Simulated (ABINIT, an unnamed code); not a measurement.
# Excitons of BaTe (Fm-3m): kernels and approximations, part 2 of 2

Aim: the absorption spectrum of BaTe (Fm-3m) with electron-hole interaction, and what each part of the kernel does.

ABINIT 10.8.3.22 (patched build) and the unnamed code; PBE and many-body steps on it, plane waves. Known limits of the many-body steps: not at the basis limit; exchange with frozen shells missing; no spin-orbit coupling; coarse k mesh; bindings not settled in the k mesh.

So far. Step 9 (Dielectric constant by perturbation theory): The field response gives a mean ε∞ of 6.03, which the model screening below takes as its input. Step 11 (Empty states on the mesh, 4×4×4 mesh, 27 bands): On this mesh the gap is 1.631 eV.

The database entry behind the starting cell differs from later determinations by our own check (about 0.2 % short), so it need not match the best structure at ambient conditions.

## Step 12: Denser, shifted k mesh (4×4×4)

This step: Bethe-Salpeter equation on PBE with a scissors shift, plane waves, norm-conserving pseudopotentials.

Input file run.abi:

```
acell 3*1.0 Angstrom
rprim 
  -0.000000000000 3.493000000000 3.493000000000
  3.493000000000 -0.000000000000 3.493000000000
  3.493000000000 3.493000000000 -0.000000000000
ntypat 2
znucl 56 52
natom 2
typat 1 2
xred 
  0.000000000000 0.000000000000 0.000000000000
  0.500000000000 0.500000000000 0.500000000000
pp_dirpath "pseudos"
pseudos "Ba.upf, Te.upf"
ecut 34
ngkpt 4 4 4
nshiftk 1
shiftk 0.11 0.21 0.31
kptopt 3
chksymbreak 0
istwfk *1
occopt 1
irdwfk 1
optdriver 99
bs_calctype 1
mbpt_sciss 1.085 eV
bs_loband 11
nband 19
bs_exchange_term 1
bs_coulomb_term 21
bs_coupling 0
bs_algorithm 2
bs_freq_mesh 0 9 0.05 eV
zcut 0.15 eV
ecuteps 3
ecutwfn 17
inclvkb 2
mdf_epsinf 6.03
irdden 1
bs_haydock_niter 300
bs_haydock_tol -0.02 0
indata_prefix "in"
outdata_prefix "out"
tmpdata_prefix "tmp"
```

Run with:

```bash
$ abinit run.abi > log
```

This step gave:

| Quantity | Value |
| --- | --- |
| direct gap of the transition levels | 3.071 eV |
| transitions in the window | 1152 |
| Coulomb term of one mesh cell | 0.3850 eV |

## Step 13: Empty states on the mesh, 4×4×4 mesh, 27 bands

This step: DFT, PBE, plane waves, norm-conserving pseudopotentials.

Edit run.abi of step 12 so:

```diff
@@ -20,23 +20,10 @@
 chksymbreak 0
+iscf -2
+irdden 1
 istwfk *1
-occopt 1
-irdwfk 1
-optdriver 99
-bs_calctype 1
-mbpt_sciss 1.085 eV
-bs_loband 11
-nband 19
-bs_exchange_term 1
-bs_coulomb_term 21
-bs_coupling 0
-bs_algorithm 2
-bs_freq_mesh 0 9 0.05 eV
-zcut 0.15 eV
-ecuteps 3
-ecutwfn 17
-inclvkb 2
-mdf_epsinf 6.03
-irdden 1
-bs_haydock_niter 300
-bs_haydock_tol -0.02 0
+nband 27
+nbdbuf 4
+tolwfr 1e-09
+nstep 60
+prtvol 0
 indata_prefix "in"
```

Run with:

```bash
$ abinit run.abi > log
```

Numbers from this step:

* gap: 1.631 eV
* k of the valence top: 0.0275, 0.0525, 0.0775
* k of the conduction bottom: 0.0275, -0.4475, -0.4225
* least direct gap: 1.986 eV
* k points computed: 64
* lowest point of the top converged band, above the valence top: 9.656 eV

On this mesh the gap is 1.631 eV.

## Step 14: Denser, shifted k mesh (4×4×4)

This step: Bethe-Salpeter equation on PBE with a scissors shift, plane waves, norm-conserving pseudopotentials.

Edit run.abi of step 13 so:

```diff
@@ -20,10 +20,23 @@
 chksymbreak 0
-iscf -2
+istwfk *1
+occopt 1
+irdwfk 1
+optdriver 99
+bs_calctype 1
+mbpt_sciss 1.085 eV
+bs_loband 11
+nband 19
+bs_exchange_term 1
+bs_coulomb_term 21
+bs_coupling 0
+bs_algorithm 2
+bs_freq_mesh 0 9 0.05 eV
+zcut 0.15 eV
+ecuteps 3
+ecutwfn 17
+inclvkb 2
+mdf_epsinf 6.03
 irdden 1
-istwfk *1
-nband 27
-nbdbuf 4
-tolwfr 1e-09
-nstep 60
-prtvol 0
+bs_haydock_niter 300
+bs_haydock_tol -0.02 0
 indata_prefix "in"
```

Run with:

```bash
$ abinit run.abi > log
```

Numbers from this step:

- direct gap of the transition levels: 3.071 eV
- transitions in the window: 1152
- Coulomb term of one mesh cell: 0.3850 eV

## Step 15: Negative scissors

Edit run.abi of step 14 so:

```diff
@@ -15,6 +15,6 @@
 ecut 34
-ngkpt 4 4 4
+ngkpt 2 2 2
 nshiftk 1
-shiftk 0.11 0.21 0.31
-kptopt 3
+shiftk 0 0 0
+kptopt 1
 chksymbreak 0
@@ -25,18 +25,15 @@
 bs_calctype 1
-mbpt_sciss 1.085 eV
+mbpt_sciss -3.0 eV
 bs_loband 11
-nband 19
+nband 17
 bs_exchange_term 1
-bs_coulomb_term 21
+bs_coulomb_term 11
 bs_coupling 0
-bs_algorithm 2
-bs_freq_mesh 0 9 0.05 eV
+bs_algorithm 1
+bs_freq_mesh 0 2 0.05 eV
 zcut 0.15 eV
-ecuteps 3
+ecuteps 3.6
 ecutwfn 17
 inclvkb 2
-mdf_epsinf 6.03
-irdden 1
-bs_haydock_niter 300
-bs_haydock_tol -0.02 0
+irdscr 1
 indata_prefix "in"
```

Run with:

```bash
$ abinit run.abi > log
```

The run stopped with an error.

The program's words: The integral of the imaginary of dielectric function is negative !!!

The fault put into this input: negative scissors.

## Step 16: The runs together

```csv
run,mesh,transitions,broadening (eV),direct gap (eV),lowest state (eV),binding (eV),mesh cell's term (eV),tallest peak (eV),height
excitons,2×2×2,144,0.15,2.999,2.678,0.321,0.406,2.75,33.6
triplet (no exchange term),2×2×2,144,0.15,2.999,2.557,0.442,0.406,-,-
beyond Tamm-Dancoff,2×2×2,144,0.15,2.999,2.680,0.319,0.406,2.75,30.9
RPA with local fields (no direct term),2×2×2,144,0.15,2.999,-,-,-,4.10,26.9
model screening,2×2×2,144,0.15,2.999,-,-,0.770,2.45,30.5
"denser, shifted k mesh (4×4×4)",4×4×4,1152,0.15,3.071,-,-,0.385,5.10,8.47
"denser, shifted k mesh (4×4×4)",4×4×4,1152,0.15,3.071,-,-,0.385,5.10,8.47
```

## Step 17: Results

- excitons: lowest state 2.678 eV (not settled in the k mesh)
- triplet (no exchange term): lowest state 2.557 eV (not settled in the k mesh)
- beyond Tamm-Dancoff: lowest state 2.680 eV (not settled in the k mesh)
- RPA with local fields (no direct term): tallest peak 4.1 eV
- model screening: tallest peak 2.5 eV
- denser, shifted k mesh (4×4×4): tallest peak 5.1 eV
- denser, shifted k mesh (4×4×4): tallest peak 5.1 eV

On the 2×2×2 mesh the lowest exciton lies at 2.678 eV, 0.321 eV below the direct gap; one cell of the mesh carries a screened Coulomb term of 0.41 eV, so this binding is not shown settled. Triplet (no exchange term), against «excitons (2×2×2)»: the lowest state moves by −0.121 eV (keys changed: bs_exchange_term and bs_freq_mesh). Triplets are dark. Beyond Tamm-Dancoff, against «excitons (2×2×2)»: the lowest state stays within 0.01 eV (keys changed: bs_coupling and bs_freq_mesh). RPA with local fields (no direct term), against «excitons (2×2×2)»: the tallest peak goes from 2.75 eV to 4.10 eV (keys changed: bs_coulomb_term, bs_algorithm, bs_haydock_niter and bs_haydock_tol). Model screening, against «excitons (2×2×2)»: the tallest peak goes from 2.75 eV to 2.45 eV (keys changed: bs_coulomb_term, bs_algorithm, irdscr, mdf_epsinf, irdden, bs_haydock_niter and bs_haydock_tol). Denser, shifted k mesh (4×4×4), against «model screening (2×2×2)»: the tallest peak goes from 2.45 eV to 5.10 eV (keys changed: ngkpt, shiftk, kptopt and ecuteps). Denser, shifted k mesh (4×4×4), against «denser, shifted k mesh (4×4×4)»: the tallest peak stays. For «beyond Tamm-Dancoff» the program prints the energy to 0.01 eV alone, so further digits and smaller shifts mean nothing. A rigid shift treats all transitions alike. In the G0W0 table the openings from the upper filled bands to the empty bands at the same k run from +1.04 to +1.78 eV (median +1.33), where the shift is +1.08 eV, so peaks stand off by such differences. Lines within a few meV of each other can be one level split by numerical noise, or distinct levels. Screening is static and electronic alone, and only transitions inside the band window count. The 2×2×2 mesh is coarse for this cell, which bears on the long-range parts of exchange and screening. The norm-conserving file of at least one element keeps a d shell over frozen s and p shells of the same row. Exchange with those shells is missing from the self-energy, an error of 0.3 to 0.9 eV in cases checked, whose sign depends on which edge lies on those atoms. The many-body steps are scalar-relativistic: spin-orbit coupling is not in them.

[Paths, hosts, dates, memory and timing lines, banners, echoed tables and standing remarks are left out of the program output.]

[Logs are printed without paths, hosts, clocks, repeated set-up lines and the standing remarks that a program may print on its own settings, such as how far it seeks lower states.]

[Runs of the session that timed out or met a known fault of the program may be left out.]

[Hosts, paths, dates, database ids (printed as entryN), source tags and the programs' standing remarks are cut or masked in the printed files.]

[G0W0 gaps are taken among the corrected bands and points alone; a level outside them can change the order at an edge.]

[Where the unnamed code stands beside ABINIT at settings called matched, ABINIT's density can come from a denser mesh and the files from another edition; pairs whose starting gaps differed by over 0.03 eV were left out, so agreement reads better than it is.]
